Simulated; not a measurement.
**Monolayer T-MgI2, strain -1 %: surface electronic structure**

How far below the vacuum do the levels of monolayer T-MgI2, strain -1 % lie, and where along the normal do they sit? Spin–orbit coupling is left out of the bands unless a step names it.

Program: an electronic-structure code. Level of theory: DFT, PBEsol, plane-wave PAW, scalar-relativistic; PAW set soft_1. Results are calculated unless marked as measured.

**1. Starting point**

The cell holds 3 atoms: 2 I and 1 Mg. Its edges and angles: a = 4.099 Å, b = 4.099 Å, c = 18.440 Å, α = 90.0°, β = 90.0°, γ = 120.0°. It derives from MgI2. How the cell was made: sheets cut from a layered crystal; 1 sheet; biaxial strain (%): -1. Regions: L1, 1 atom (1 I); L2, 1 atom (1 Mg); L3, 1 atom (1 I). Vacuum lies along c.

**2. Relaxing the atoms**

The cut or typed positions aren't at rest, and spectra shift with geometry, so the relaxation comes first. A dispersion term is on.

Contents of input.yaml:

```yaml
crystal:
  lattice:
    - [4.0986, 0.0, 0.0]
    - [-2.0493, 3.5494917203, 0.0]
    - [0.0, 0.0, 18.44]
  atoms:
    - { symbol: I, position: [0.333333333, 0.666666667, 0.593275488] }
    - { symbol: Mg, position: [0.0, 0.0, 0.5] }
    - { symbol: I, position: [0.666666667, 0.333333333, 0.406724512] }
kpoints:
  mp_grid: { grid: [6, 6, 1] }
scf:
  occupations: { method: fermi_dirac, width: 0.02 }
  n_extra_bands: 8
hamiltonian:
  xc: pbesol
  pseudopotentials: { kind: paw, paw: { folder: soft_1 }, xc_functional: pbe }
  dispersion: d3bj
output:
  forces: true
  write_potential: true
  volumetric_format: []
relax:
  f_tol: 0.03
  max_steps: 45
```

Started as:

```
$ dft run input.yaml --threads 4 --pin off --max-ram 11264MiB --backend cpu --events-out ev --progress --plain --runs-dir out
```

Numbers of over 12 decimals in the logs are rounded to 6 here.

The log of the run:

```text
scf.n_extra_bands = 8 over 22 filled bands (N_el = 44.0): the run solves 30 bands
Engine: dft, aarch64-unknown-linux-gnu
Pseudopotentials: kind: paw
Pseudopotential: I, paw, valence charge 17, recommended cutoff 420 eV (normal), soft_1/I.paw
Pseudopotential: Mg, paw, valence charge 10, recommended cutoff 420 eV (normal), soft_1/Mg.paw
Functional definition: PBEsol
  exchange = pbesol_x
  correlation = pbesol_c
Crystal: 3 atoms, lattice volume = 268.264 Å³
Basis set: ecut = 420 eV, 5185 PW (Γ), exchange–correlation on 60×60×250 points (8 copies of the dense FFT grid, shifted against one another)
Bands: 30, of which v1, the nominal top of the filled ones, is band 22 counted from 1 (21 counted from 0)
Symmetry: 12 space group operations
Space group: P-3m1 (ITA 164), of the structure as read, at distance tolerance 6.4e-5 Å
k-points: 7 of 36
Non-local potential: I, projectors of the file, l = 0: 2, l = 1: 2, l = 2: 2, l = 3: 1
Non-local potential: Mg, projectors of the file, l = 0: 3, l = 1: 2, l = 2: 1
PAW form: soft (Blöchl's): semilocal exchange-correlation on the pseudo side does not see the compensation charge
PAW frozen core: I, regenerated for the run's functional, and the local potential with it (the file was generated under x = pbe(κ = 0.804, μ = 0.219515), c = pbe(β = 0.066725))
PAW frozen core: Mg, regenerated for the run's functional, and the local potential with it (the file was generated under x = pbe(κ = 0.804, μ = 0.219515), c = pbe(β = 0.066725))
PAW one-centre angular grid: I, 590 points (default); XC on 64 Gauss nodes
PAW one-centre angular grid: Mg, 110 points (default); XC on 64 Gauss nodes
Initial density: superposition of atomic densities (neutral atoms: chi_scale 0, normalization atom)
Initial wavefunctions: pseudopotential atomic-orbital guess
Functional: x = pbesol(κ = 0.804, μ = 0.123457), c = pbesol(β = 0.046)
iter 1 solved again at ethr=1.28e-3 eV; its pass at ethr=3.10e-3 eV (dr2=5.65e-1 eV) is discarded
SCF iter   1: F=—  HF=-16780.730147 eV  |F-HF|=—  |Δ(HF+E_count)|=         —  Δρ=1.01e-2  dr2=5.29e-1  ethr=1.28e-3  ⟨swp⟩=1.9  Hψ=1494  notcnv=0
preconditioner: auto → Resta (q_TF=auto, 2.019 Å⁻¹)  ε∞=1.7  [insulator: Δε(μ)=3.886 eV  Ē_g=11.013 eV  σ=0.020 eV  W_gap=1.00  n_scr=40 (ndim 8)  ℏωp=9.1 eV  f_vac=0.616  D(μ)=0.00/eV (n_scr^D=0)  ε∞_Penn≈1.7  vacuum switching on, ρ_ref=8.8e-3 e/Å³]
SCF iter   2: F=—  HF=-16780.593093 eV  |F-HF|=—  |Δ(HF+E_count)|=   1.37e-1  Δρ=4.90e-3  dr2=8.70e-2  ethr=1.20e-3  ⟨swp⟩=3.4  Hψ=351  notcnv=0
SCF iter   3: F=—  HF=-16780.577855 eV  |F-HF|=—  |Δ(HF+E_count)|=   1.52e-2  Δρ=1.54e-3  dr2=1.40e-2  ethr=1.98e-4  ⟨swp⟩=4.0  Hψ=366  notcnv=0
SCF iter   4: F=—  HF=-16780.575609 eV  |F-HF|=—  |Δ(HF+E_count)|=   2.25e-3  Δρ=5.29e-4  dr2=9.05e-4  ethr=3.18e-5  ⟨swp⟩=4.6  Hψ=428  notcnv=0  defer=3
SCF iter   5: F=—  HF=-16780.575599 eV  |F-HF|=—  |Δ(HF+E_count)|=   1.06e-5  Δρ=1.37e-4  dr2=3.29e-5  ethr=2.06e-6  ⟨swp⟩=2.0  Hψ=254  notcnv=0  defer=3
SCF iter   6: F=-16780.575613 eV  HF=-16780.575612 eV  |F-HF|=1.61e-7  |Δ(HF+E_count)|=   1.35e-5  Δρ=1.70e-5  dr2=6.78e-7  ethr=5.11e-8  ⟨swp⟩=12.0  Hψ=1747  notcnv=0
SCF 1 converged in 6 iterations: F = -16780.575613 eV  dr2 = 6.78e-7
  greatest PAW one-centre occupation: 1.000 electrons in one spin orbital (limit 2), on the Mg atom at site 1 (counted from 0), in its partial waves of l = 0
relax step   1: F+E_penalty+E_count = -16780.57561251 eV  Δ(F+E_penalty+E_count) = +0.000e0 eV  max|allowed force component| = 2.493e-1 eV/Å  Δτ_max = 0.0000 Å  (6 SCF iters, dr2 threshold 2.25e-5 eV, accepted)
Initial density: handed on by an earlier stage of this run
Initial wavefunctions: those handed on with the density
iter 1 solved again at ethr=2.20e-5 eV; its pass at ethr=3.10e-3 eV (dr2=9.66e-3 eV) is discarded
SCF iter   1: F=—  HF=-16780.586932 eV  |F-HF|=—  |Δ(HF+E_count)|=         —  Δρ=1.66e-3  dr2=1.41e-2  ethr=2.20e-5  ⟨swp⟩=2.6  Hψ=939  notcnv=0  defer=19
eigensolver tolerance schedule calibrated: the retry pair's looser diagonalisation under-reported the residual by θ = 0.31 (0.15/decade); ethr = c·dr2/N_el runs at the constant in force after the calibration composes with the one it found (an armed cap, an earlier calibration), c = 4.7e-2
preconditioner: auto → Resta (q_TF=auto, 2.019 Å⁻¹)  ε∞=1.7  [insulator: Δε(μ)=3.618 eV  Ē_g=10.876 eV  σ=0.020 eV  W_gap=1.00  n_scr=40 (ndim 8)  ℏωp=9.1 eV  f_vac=0.631  D(μ)=0.00/eV (n_scr^D=0)  ε∞_Penn≈1.7  vacuum switching on, ρ_ref=8.6e-3 e/Å³]
SCF iter   2: F=—  HF=-16780.583732 eV  |F-HF|=—  |Δ(HF+E_count)|=   3.20e-3  Δρ=6.79e-4  dr2=1.44e-3  ethr=1.50e-5  ⟨swp⟩=4.6  Hψ=449  notcnv=0  defer=19
SCF iter   3: F=—  HF=-16780.583427 eV  |F-HF|=—  |Δ(HF+E_count)|=   3.05e-4  Δρ=3.52e-4  dr2=2.88e-4  ethr=1.53e-6  ⟨swp⟩=3.0  Hψ=391  notcnv=0  defer=19
SCF iter   4: F=—  HF=-16780.583386 eV  |F-HF|=—  |Δ(HF+E_count)|=   4.11e-5  Δρ=5.01e-5  dr2=7.59e-6  ethr=3.07e-7  ⟨swp⟩=2.0  Hψ=250  notcnv=0  defer=19
SCF iter   5: F=-16780.583388 eV  HF=-16780.583388 eV  |F-HF|=1.26e-7  |Δ(HF+E_count)|=   1.63e-6  Δρ=8.30e-6  dr2=1.92e-7  ethr=4.13e-9  ⟨swp⟩=11.4  Hψ=1444  notcnv=0
SCF 2 converged in 5 iterations: F = -16780.583388 eV  dr2 = 1.92e-7
relax step   2: F+E_penalty+E_count = -16780.58338810 eV  Δ(F+E_penalty+E_count) = -7.776e-3 eV  max|allowed force component| = 1.629e-1 eV/Å  Δτ_max = 0.0810 Å  (5 SCF iters, dr2 threshold 3.88e-6 eV, accepted)
SCF iter   1: F=—  HF=-16780.588823 eV  |F-HF|=—  |Δ(HF+E_count)|=         —  Δρ=6.56e-4  dr2=2.12e-3  ethr=5.26e-5  ⟨swp⟩=6.3  Hψ=632  notcnv=0  defer=22
preconditioner: auto → Resta (q_TF=auto, 2.019 Å⁻¹)  ε∞=1.7  [insulator: Δε(μ)=3.622 eV  Ē_g=10.831 eV  σ=0.020 eV  W_gap=1.00  n_scr=40 (ndim 8)  ℏωp=9.1 eV  f_vac=0.626  D(μ)=0.00/eV (n_scr^D=0)  ε∞_Penn≈1.7  vacuum switching on, ρ_ref=8.5e-3 e/Å³]
SCF iter   2: F=—  HF=-16780.588381 eV  |F-HF|=—  |Δ(HF+E_count)|=   4.41e-4  Δρ=2.80e-4  dr2=2.23e-4  ethr=4.83e-6  ⟨swp⟩=2.6  Hψ=339  notcnv=0  defer=21
SCF iter   3: F=—  HF=-16780.588320 eV  |F-HF|=—  |Δ(HF+E_count)|=   6.13e-5  Δρ=1.40e-4  dr2=4.47e-5  ethr=5.06e-7  ⟨swp⟩=2.0  Hψ=231  notcnv=0  defer=21
SCF iter   4: F=-16780.588316 eV  HF=-16780.588316 eV  |F-HF|=2.63e-7  |Δ(HF+E_count)|=   4.60e-6  Δρ=1.88e-5  dr2=9.54e-7  ethr=3.77e-9  ⟨swp⟩=10.6  Hψ=1561  notcnv=0
SCF 3 converged in 4 iterations: F = -16780.588316 eV  dr2 = 9.54e-7
relax step   3: F+E_penalty+E_count = -16780.58831585 eV  Δ(F+E_penalty+E_count) = -4.928e-3 eV  max|allowed force component| = 1.133e-2 eV/Å  Δτ_max = 0.0329 Å  (4 SCF iters, dr2 threshold 1.66e-6 eV, accepted)
iter 1 solved again at ethr=2.17e-9 eV; its pass at ethr=3.10e-3 eV (dr2=9.56e-7 eV) is discarded
SCF iter   1: F=—  HF=-16780.588323 eV  |F-HF|=—  |Δ(HF+E_count)|=         —  Δρ=1.88e-5  dr2=9.56e-7  ethr=2.17e-9  ⟨swp⟩=1.0  Hψ=590  notcnv=0  defer=21
preconditioner: auto → Resta (q_TF=auto, 2.019 Å⁻¹)  ε∞=1.7  [insulator: Δε(μ)=3.606 eV  Ē_g=10.829 eV  σ=0.020 eV  W_gap=1.00  n_scr=40 (ndim 8)  ℏωp=9.1 eV  f_vac=0.627  D(μ)=0.00/eV (n_scr^D=0)  ε∞_Penn≈1.7  vacuum switching on, ρ_ref=8.5e-3 e/Å³]
SCF iter   2: F=—  HF=-16780.588316 eV  |F-HF|=—  |Δ(HF+E_count)|=   7.68e-6  Δρ=1.04e-5  dr2=3.01e-7  ethr=2.17e-9  ⟨swp⟩=1.0  Hψ=189  notcnv=0  defer=21
SCF iter   3: F=-16780.588316 eV  HF=-16780.588316 eV  |F-HF|=5.17e-8  |Δ(HF+E_count)|=   1.67e-7  Δρ=2.55e-6  dr2=6.66e-8  ethr=2.27e-10  ⟨swp⟩=10.0  Hψ=1233  notcnv=0
SCF 4 converged in 3 iterations: F = -16780.588316 eV  dr2 = 6.66e-8
relax step   4: F+E_penalty+E_count = -16780.58831589 eV  Δ(F+E_penalty+E_count) = -3.331e-8 eV  max|allowed force component| = 1.126e-2 eV/Å  Δτ_max = 0.0000 Å  (3 SCF iters, accepted)
NSCF: frozen V_eff on 7 k-points
the band table was solved once a step of the walk had ended and its energy, with any forces and stress, was formed, with the checks that follow a solve (1545 applications of the Hamiltonian). They found nothing against the state; the energy, forces and stress were not computed again (output.eigenvalues in the input reference)
SCF converged after 3 iterations
Free energy (F): -16780.588316 eV
Harris-Foulkes:  -16780.588316 eV  (|F-HF|=5.17e-8)
Internal energy: -16780.588316 eV  (E = F + TS)
E sigma→0 (E₀):  -16780.588316 eV
Fermi energy:    -0.261806 eV
--- Per-component energies (eV) ---
  E_band       = -1426.483095
  E_kinetic    = 390.239796
  E_local      = -24385.883308  (includes V_loc(G=0)·N_el)
  E_nonlocal   = 432.405595
  E_hartree    = 11548.777430
  E_xc         = -240.853525
  E_vxc        = -256.110324  (∫ρ·V_xc dr)
  E_paw        = -9699.806962  (= ΣΔE_a)
  E_vpaw       = -704.660525  (= ΣTr[D̂ρ^β])
  E_aug_tail   = -0.005109  (compensation charges beyond the density's cutoff)
  E_ewald      = 5174.247977
  E_disp       = -0.593343  (pairwise vdW)
  E_core_change = 0.883134  (= ΣΔE_core)
  E_smearing   = -0.000000  (= −TS)
  E_closure    = -0.000000  (closes the sum)
  Σ components = -16780.588316   (vs F -16780.588316, Δ=0.00e0)
--- Forces (eV/Å), atoms counted from 1 ---
  atom   1  I     -0.00000000     0.00000000    -0.01126065
  atom   2  Mg     0.00000000     0.00000000     0.00000000
  atom   3  I      0.00000000     0.00000000     0.01126065
  max |Σ_I F_I| component: 9.25e-18 eV/Å
--- Band table (eV; the first three rows and the last of 7) ---
  k-point 0: bands = [... 18 lower, -2.3481, -2.3481, -2.0611, -2.0611, 2.0456, 2.7856, 3.9307, 4.0219, ... 4 higher]
  k-point 1: bands = [... 18 lower, -2.9213, -2.7018, -2.6576, -2.1623, 2.7254, 3.3788, 4.0644, 4.1098, ... 4 higher]
  k-point 2: bands = [... 18 lower, -3.7192, -3.1058, -2.7389, -2.4333, 2.0074, 3.3282, 3.8340, 4.7968, ... 4 higher]
  k-point 6: bands = [... 18 lower, -4.6694, -4.1588, -2.9387, -2.9387, 2.3691, 4.2906, 4.2906, 6.0023, ... 4 higher]
--- Relaxed structure (4 steps of the walk, 4 accepted, 0 SCFs on fresh bases) ---
  F+E_penalty+E_count = -16780.58831589 eV   max|allowed force component| = 1.126e-2 eV/Å
  atoms:
    - { symbol: I, position: [0.333333, 0.666667, 0.590663] }
    - { symbol: Mg, position: [0, 0, 0.5] }
    - { symbol: I, position: [0.666667, 0.333333, 0.409337] }
```

Wall time 3 s (4 threads of Arm Neoverse V1, shared host); peak memory 0.51 GiB; 10 s of CPU time.

Step by step:

```
step  energy less that of the first step (eV)  largest force component (eV/Å)
   1                                   0.0000                          0.2493
   2                                  -0.0078                          0.1629
   3                                  -0.0127                          0.0113
   4                                  -0.0127                          0.0113
```

Forces are held to the 12 operations that the run works with; a distortion that breaks them can't arise in this run.

The atoms that moved most (Å):

```
atom     dx     dy      dz  length
  I3  0.000  0.000   0.048   0.048
  I1  0.000  0.000  -0.048   0.048
```

The relaxed structure:

```xyz
3
Lattice="4.0986 0.0000 0.0000 -2.0493 3.5495 0.0000 0.0000 0.0000 18.4400" Properties=species:S:1:pos:R:3
I     0.0000    2.3663   10.8918
Mg    0.0000    0.0000    9.2200
I     2.0493    1.1832    7.5482
```

Numbers from this step:

| Item | Value |
| --- | --- |
| free energy | -16780.5883 eV |
| Fermi energy | -0.2618 eV |
| symmetry operations | 12 |
| gap on the k-mesh | 3.606 eV |
| ionisation potential, upper face | 6.33 eV |
| upper vacuum level less the lowest empty level (Kohn–Sham affinity) | 2.724 eV |
| ionisation potential, lower face | 6.33 eV |

The relaxation ends 4.2 meV an atom lower, with a largest force component of 0.011 eV/Å.

**3. Bands by layer**

The main run: bands along the zone's path, the projected DOS and the planar potential.

Contents of input.yaml:

```yaml
crystal:
  lattice:
    - [4.0986000002, 0.0, 0.0]
    - [-2.0493000001, 3.5494917201, 0.0]
    - [0.0, 0.0, 18.44]
  atoms:
    - { symbol: I, position: [0.3333333333, 0.6666666667, 0.5906629456] }
    - { symbol: Mg, position: [0.0, 0.0, 0.5] }
    - { symbol: I, position: [0.6666666667, 0.3333333333, 0.4093370544] }
kpoints:
  mp_grid: { grid: [6, 6, 1] }
scf:
  occupations: { method: fermi_dirac, width: 0.02 }
  n_extra_bands: 8
hamiltonian:
  xc: pbesol
  pseudopotentials: { kind: paw, paw: { folder: soft_1 }, xc_functional: pbe }
output:
  forces: true
  write_potential: true
  volumetric_format: []
  dos:
    projected: true
    de: 0.05
    e_range: [-30, 12]
    method: { smearing: { sigma: 0.12, scheme: gaussian } }
  eigenstates:
    kpoints:
      - [0.33333333, 0.33333333, 0.0]
      - [0.31666667, 0.31666667, 0.0]
      - [0.3, 0.3, 0.0]
      - [0.28333333, 0.28333333, 0.0]
      - [0.26666667, 0.26666667, 0.0]
      - [0.25, 0.25, 0.0]
      # [... 40 more points ...]
      - [0.36666667, 0.26666667, 0.0]
      - [0.35, 0.3, 0.0]
    e_range: [-8.0, 6.0]
    unfold:
      supercell_matrix: [[1, 0, 0], [0, 1, 0], [0, 0, 1]]
      layers:
        axis: 3
        edges: [0.192418, 0.432002, 0.467462, 0.532538, 0.567997, 0.807582]
```

The log of the run:

```text
[...]
Crystal: 3 atoms, lattice volume = 268.264 Å³
Basis set: ecut = 420 eV, 5185 PW (Γ), exchange–correlation on 60×60×250 points (8 copies of the dense FFT grid, shifted against one another)
Bands: 30, of which v1, the nominal top of the filled ones, is band 22 counted from 1 (21 counted from 0)
Symmetry: 12 space group operations
[...]
k-points: 7 of 36
[...]
SCF iter   7: F=-16779.994973 eV  HF=-16779.994973 eV  |F-HF|=1.27e-8  |Δ(HF+E_count)|=   5.26e-7  Δρ=2.68e-6  dr2=1.80e-8  ethr=2.27e-10  ⟨swp⟩=16.0  Hψ=1748  notcnv=0
SCF 1 converged in 7 iterations: F = -16779.994973 eV  dr2 = 1.80e-8
[...]
NSCF: frozen V_eff on 48 k-points
SCF converged after 7 iterations
Free energy (F): -16779.994973 eV
[...]
Internal energy: -16779.994973 eV  (E = F + TS)
E sigma→0 (E₀):  -16779.994973 eV
Fermi energy:    -0.261698 eV
[...]
--- Forces (eV/Å), atoms counted from 1 ---
  atom   1  I      0.00000000     0.00000000     0.03622793
  atom   2  Mg     0.00000000     0.00000000     0.00000000
  atom   3  I      0.00000000    -0.00000000    -0.03622793
  max |Σ_I F_I| component: 1.85e-17 eV/Å
--- Band table (eV; the first three rows and the last of 7) ---
  k-point 0: bands = [... 18 lower, -2.3480, -2.3480, -2.0610, -2.0610, 2.0457, 2.7857, 3.9306, 4.0219, ... 4 higher]
  k-point 1: bands = [... 18 lower, -2.9212, -2.7017, -2.6574, -2.1622, 2.7255, 3.3789, 4.0644, 4.1098, ... 4 higher]
  k-point 2: bands = [... 18 lower, -3.7192, -3.1057, -2.7388, -2.4332, 2.0075, 3.3283, 3.8341, 4.7968, ... 4 higher]
  k-point 6: bands = [... 18 lower, -4.6692, -4.1587, -2.9386, -2.9386, 2.3692, 4.2907, 4.2907, 6.0023, ... 4 higher]
```

The job ended after 4.8 s (4 threads; peak memory 0.57 GiB).

This step gave:

* free energy: -16779.9950 eV
* Fermi energy: -0.2617 eV
* zero of energy: valence-band maximum
* share of occupied states in no projected shell: 0.0145 of the occupied states in the window
* ionisation potential, upper face: 6.330 eV
* ionisation potential, lower face: 6.330 eV

A(k,E), total over k along the path and E. Zero: valence-band maximum.

Values in eV⁻¹, 12 rows by 16 columns, each cell a mean:
```
1.4 1.0 1.3 2.0 2.9 2.4 1.8 1.9 2.4 1.7 1.4 1.1 1.3 1.8 1.8 1.7
0.8 0.8 0.9 1.0 0.9 1.4 1.0 1.3 1.5 1.2 0.7 0.7 0.8 0.2 0.2 0.8
0.3 0.1 0.1 0.0 0.0 0.3 0.8 0.6 0.1 0.1 0.9 1.0 0.8 0.9 0.8 0.3
0.0 0.0 0.0 0.0 0.0 0.0 0.0 0.0 0.0 0.0 0.0 0.0 0.1 0.0 0.0 0.0
0.0 0.0 0.0 0.0 0.0 0.0 0.0 0.0 0.0 0.0 0.0 0.0 0.0 0.0 0.0 0.0
0.0 0.0 0.0 0.0 0.1 0.1 0.1 0.1 0.1 0.1 0.0 0.0 0.0 0.0 0.0 0.0
0.4 0.9 0.9 1.7 2.6 3.6 4.0 3.9 3.1 2.2 1.7 1.7 1.3 1.4 0.8 0.4
1.6 1.8 2.0 1.8 1.9 1.2 0.5 0.8 1.5 1.7 1.9 2.1 2.4 2.2 2.1 1.6
2.8 2.0 1.8 1.3 0.3 0.1 0.1 0.1 0.1 0.8 0.9 0.3 0.1 0.2 1.6 2.8
1.1 1.2 0.9 0.9 0.9 0.9 1.1 0.9 0.9 0.8 1.0 1.6 2.0 1.8 1.4 1.0
0.0 0.0 0.0 0.0 0.0 0.0 0.0 0.0 0.0 0.0 0.0 0.0 0.1 0.1 0.0 0.0
0.0 0.0 0.0 0.0 0.0 0.0 0.0 0.0 0.0 0.0 0.0 0.0 0.0 0.0 0.0 0.0
```
Columns: k along the path (Å⁻¹) from 0 to 2.42; rows upwards: E (eV) from -5.90 to 6.39.

A(k,E), top over k along the path and E. Zero: valence-band maximum.

Ten even steps from '0' (0.00 eV⁻¹) to '9' (1.92 eV⁻¹), each cell a mean:
```
322113445444444542210000014443
000011113420001222233333430000
000001111112122010000110000000
221210000121012201100000000122
000000000000110000012110111000
000000000000000000000001000000
000000000000000000000000000000
000000000000000000000000000000
000000000000000000000000000000
000000000000000000000000000000
000000000000000000000000000000
000000002358985332210000000000
322323676775357865445555454223
233355213320001223223234312322
023212242000000011122221234320
532222200000000000210000000235
332221111100000121222222222233
222220000011221000012212212222
000000000000000000000001100000
000000000000000000000000000000
000000000000000000000000000000
000000000000000000000000000000
```
Columns: k along the path (Å⁻¹) from 0 to 2.42; rows upwards: E (eV) from -5.90 to 6.39.

A(k,E), middle over k along the path and E. Zero: valence-band maximum.

Ten even steps from '0' (0.00 eV⁻¹) to '9' (0.93 eV⁻¹), each cell a mean:
```
865335565331112343421000017999
000122124420001232244445651000
000003443112122131001111000000
765552000121112314410000002567
000000000001110000035431344000
000000000000000000000012100000
000000000000000000000000000000
000000000000000000000000000000
000000000000000000000000000000
000000000000000000000000000000
000000000000000000000000000000
000000000112331000000000000000
222211332343224433222322222222
222222102210001211122233311222
001112231000000011012222234210
322322200000000000210000000233
332223334421111354422222222233
233331000124543100023322222222
000000000000000000000001100000
000000000000000000000000000000
000000000000000000000000000000
000000000000000000000000000000
```
Columns: k along the path (Å⁻¹) from 0 to 2.42; rows upwards: E (eV) from -5.90 to 6.39.

(Part 1 of 2 ends here.)

[Logs are printed without paths, hosts, clocks, repeated set-up lines and the standing remarks that a program may print on its own settings, such as how far it seeks lower states.]

[Hosts, paths, dates, database ids (printed as entryN), source tags and the programs' standing remarks are cut or masked in the printed files.]

[Maps of the electrostatic potential energy from the program leave out the sawtooth potential of an applied field or a dipole correction, so their vacuum need not be flat; work functions include it.]
